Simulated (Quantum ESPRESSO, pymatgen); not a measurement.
# Mo3Os: is the PBEsol cell converged?, part 2 of 2

A determination of Mo3Os (Journal of Low Temperature Physics 57 529 1984; from the Crystallography Open Database) has the symmetry Pm-3n by its coordinates and, in the standard setting, a = 4.9680 Å; the temperature isn't stated. Of 1 other database entry left by a screen for date, conditions and known doubts (one for each paper, copies merged, outliers from papers on other subjects dropped), 1 agrees within 0.3 % on the edges; its volume differs by +0.1 %. The calculations give a static lattice, without the thermal and zero-point expansion that the measured cell holds, so a cell somewhat smaller than measured can be the better one. Before PBEsol is judged against this, how far do numerical settings move its result?

Plane-wave DFT relaxations.

So far. Step 3 (PBEsol, k-mesh 4×4×4): PBEsol, k-mesh 4×4×4: volume error -1.4 %, against -1.7 % for PBEsol; the edges move by 0.09 % at most. Step 4 (PBEsol, cutoff 735 eV): PBEsol, cutoff 735 eV: volume error -1.7 %, against -1.7 % for PBEsol; the edges move by 0.00 % at most.

## Step 5: PBEsol, cutoff 408 eV

Level of this step: DFT, PBEsol, plane waves, GBRV 1.5 ultrasoft potentials, scalar-relativistic, no spin, cell and ions relaxed at zero pressure, no thermal or zero-point expansion (Quantum ESPRESSO).

This run takes the base input with another plane-wave cutoff, for wavefunctions and density alike. Stress converges more slowly with the basis than energy does, so cells feel a low cutoff first.

File pw.in:

```
&control
  calculation = 'vc-relax'
  pseudo_dir = './'
  outdir = './tmp'
  disk_io = 'none'
  tstress = .true.
  tprnfor = .true.
  forc_conv_thr = 3.89e-04
  etot_conv_thr = 1.0e-4
  nstep = 60
/
&system
  ibrav = 0
  nat = 8
  ntyp = 2
  ecutwfc = 30
  ecutrho = 180
  occupations = 'smearing'
  smearing = 'fd'
  degauss = 0.00367
/
&electrons
  conv_thr = 4.0e-08
  mixing_beta = 0.4
  electron_maxstep = 120
/
&ions
/
&cell
  press_conv_thr = 0.15
/
ATOMIC_SPECIES
  Mo 95.950 mo_pbesol_v1.uspp.F.UPF
  Os 190.230 os_pbesol_v1.2.uspp.F.UPF
CELL_PARAMETERS angstrom
  4.96800000 0.00000000 0.00000000
  0.00000000 4.96800000 0.00000000
  0.00000000 0.00000000 4.96800000
ATOMIC_POSITIONS crystal
  Mo 0.25000000 0.00000000 0.50000000
  Mo 0.50000000 0.75000000 0.00000000
  Mo 0.75000000 0.00000000 0.50000000
  Mo 0.50000000 0.25000000 0.00000000
  Mo 0.00000000 0.50000000 0.75000000
  Mo 0.00000000 0.50000000 0.25000000
  Os 0.00000000 0.00000000 0.00000000
  Os 0.50000000 0.50000000 0.50000000
K_POINTS automatic
  7 7 7 0 0 0
```

On the command line:

```sh
> OMP_NUM_THREADS=1 mpirun -n 8 pw.x -nk 8 -in pw.in > pw.x.log
```

The log of the run:

```text
[banner, memory and clock lines left out]
Program PWSCF v.7.5 starts

          URL

     Message from routine setup:
     using ibrav=0 with symmetry is DISCOURAGED, use correct ibrav instead

     G-vector sticks info

     bravais-lattice index     =            0
     lattice parameter (alat)  =       9.3882  a.u.
     unit-cell volume          =     827.4492 (a.u.)^3
     number of atoms/cell      =            8
[...]
Computing stress (Cartesian axis) and pressure

     negative rho (up, down):  2.643E-01 0.000E+00
          total   stress  (Ry/bohr**3)                   (kbar)     P=      -13.07
[...]
0.00000000  -0.00008881   0.00000000            0.00      -13.07        0.00
   0.00000000   0.00000000  -0.00008881            0.00        0.00      -13.07

     Message from routine punch:
     Nothing written, as per user request (disk_io='none')

     [... timings left out ...]
[key lines of the parts left out:]
!    total energy              =   -1233.13985020 Ry
the Fermi energy is    22.9965 ev
convergence has been achieved in  14 iterations
```

The job ended after 83 s (8 MPI ranks of Arm Neoverse V1, shared host; peak memory 0.83 GiB).

Conventional cell: a = 4.9135 Å (-1.10 %); volume 14.828 Å³ an atom.

The last calculation, on a fresh basis, leaves -1.31 GPa. That residue limits the comparison, and a cutoff test may show a larger error.

PBEsol, cutoff 408 eV: volume error -3.3 %, against -1.7 % for PBEsol; the edges move by 0.52 % at most.

## Step 6: PBEsol, k-mesh 9×9×9

This run takes the base input with another k-mesh, to see whether the cell has converged in Brillouin-zone sampling.

pw.in: that of step 5 with these lines changed.

```diff
@@ -15,4 +15,4 @@
   ntyp = 2
-  ecutwfc = 30
-  ecutrho = 180
+  ecutwfc = 40
+  ecutrho = 240
   occupations = 'smearing'
@@ -48,2 +48,2 @@
 K_POINTS automatic
-  7 7 7 0 0 0
+  9 9 9 0 0 0
```

The log of the run:

```text
[banner, memory and clock lines left out]
Program PWSCF v.7.5 starts

          URL

     Message from routine setup:
     using ibrav=0 with symmetry is DISCOURAGED, use correct ibrav instead

     G-vector sticks info

     bravais-lattice index     =            0
     lattice parameter (alat)  =       9.3882  a.u.
     unit-cell volume          =     827.4492 (a.u.)^3
     number of atoms/cell      =            8
[...]
Computing stress (Cartesian axis) and pressure

     negative rho (up, down):  2.602E-01 0.000E+00
          total   stress  (Ry/bohr**3)                   (kbar)     P=        0.27
[...]
0.00000000   0.00000185   0.00000000            0.00        0.27        0.00
   0.00000000   0.00000000   0.00000185            0.00        0.00        0.27

     Message from routine punch:
     Nothing written, as per user request (disk_io='none')

     [... timings left out ...]
[key lines of the parts left out:]
!    total energy              =   -1233.17914660 Ry
the Fermi energy is    22.5699 ev
convergence has been achieved in  14 iterations
```

Elapsed: 2.8 min, on 8 MPI ranks; peak memory 1.4 GiB.

Conventional cell: a = 4.9399 Å (-0.56 %); volume 15.069 Å³ an atom.

PBEsol, k-mesh 9×9×9: volume error -1.7 %, against -1.7 % for PBEsol; the edges move by 0.01 % at most.

## Step 7: PBEsol (QE, PseudoDojo)

Quantum ESPRESSO runs PBEsol again with another set of potentials, PseudoDojo 0.4.1 norm-conserving, and a cutoff of 1143 eV that wasn't tested.

pw.in: that of step 6 with these lines changed.

```diff
@@ -15,4 +15,4 @@
   ntyp = 2
-  ecutwfc = 40
-  ecutrho = 240
+  ecutwfc = 84
+  ecutrho = 336
   occupations = 'smearing'
@@ -32,4 +32,4 @@
 ATOMIC_SPECIES
-  Mo 95.950 mo_pbesol_v1.uspp.F.UPF
-  Os 190.230 os_pbesol_v1.2.uspp.F.UPF
+  Mo 95.950 Mo.upf
+  Os 190.230 Os.upf
 CELL_PARAMETERS angstrom
@@ -48,2 +48,2 @@
 K_POINTS automatic
-  9 9 9 0 0 0
+  7 7 7 0 0 0
```

The log of the run:

```text
[banner, memory and clock lines left out]
Program PWSCF v.7.5 starts

          URL

     Message from routine setup:
     using ibrav=0 with symmetry is DISCOURAGED, use correct ibrav instead

     G-vector sticks info

     bravais-lattice index     =            0
     lattice parameter (alat)  =       9.3882  a.u.
     unit-cell volume          =     827.4492 (a.u.)^3
     number of atoms/cell      =            8
[...]
Total force =     0.000000     Total SCF correction =     0.000000

     Computing stress (Cartesian axis) and pressure

          total   stress  (Ry/bohr**3)                   (kbar)     P=       -0.01
[...]
0.00000000  -0.00000008   0.00000000            0.00       -0.01        0.00
   0.00000000   0.00000000  -0.00000008            0.00        0.00       -0.01

     Message from routine punch:
     Nothing written, as per user request (disk_io='none')

     [... timings left out ...]
[key lines of the parts left out:]
!    total energy              =   -1247.96850170 Ry
the Fermi energy is    22.4626 ev
convergence has been achieved in  14 iterations
```

Wall time 4.4 min (8 MPI ranks); peak memory 1.5 GiB.

Conventional cell: a = 4.9438 Å (-0.49 %); volume 15.104 Å³ an atom.

PBEsol (QE, PseudoDojo): volume error -1.5 %, against -1.7 % for PBEsol; the edges move by 0.09 % at most.

## Step 8: All runs together

```
                    run  Δa (%)  ΔV (%)  wall time
                 PBEsol   -0.58    -1.7    1.8 min
   PBEsol, k-mesh 4×4×4   -0.49    -1.4       82 s
  PBEsol, cutoff 735 eV   -0.57    -1.7      3 min
  PBEsol, cutoff 408 eV   -1.10    -3.3       83 s
   PBEsol, k-mesh 9×9×9   -0.56    -1.7    2.8 min
PBEsol (QE, PseudoDojo)   -0.49    -1.5    4.4 min
```

Quantum ESPRESSO times are on 8 MPI ranks of Arm Neoverse V1, shared host.

## Step 9: Summary of results

| Item | Value |
| --- | --- |
| measured volume | 15.327 Å³ an atom |
| PBEsol, base settings | 15.063 Å³ an atom (-1.7 %) |
| range over the runs of the table | -3.3 to -1.4 % |

In words: Among the runs of the table, settings and potentials move the PBEsol volume by 1.5 points at most (PBEsol, cutoff 408 eV) and single edges by 0.52 %, against a volume error of -1.7 % in the base run. A denser mesh and a higher cutoff move no edge by more than 0.02 %. With other potentials the volume differs by +0.3 points (PBEsol (QE, PseudoDojo)); their own cutoffs and meshes weren't tested, so this compares set-ups and not programs. Thermal and zero-point motion add to the measured volume, from a few tenths of a percent in stiff or open networks to a few percent in soft salts, soft metals and crystals of the lightest elements. A static lattice lacks it, so the fair target lies below the measured volume, by an amount that wasn't calculated. No run shown here has spin-orbit coupling, which can matter for elements this heavy. The series held 9 more runs that this account leaves out, of which 2 used unsound settings on purpose. Their results may lie outside the ranges given here.

[Logs are printed without paths, hosts, clocks, repeated set-up lines and the standing remarks that a program may print on its own settings, such as how far it seeks lower states.]

[Hosts, paths, dates, database ids (printed as entryN), source tags and the programs' standing remarks are cut or masked in the printed files.]

[Quantum ESPRESSO's closing line is left out.]
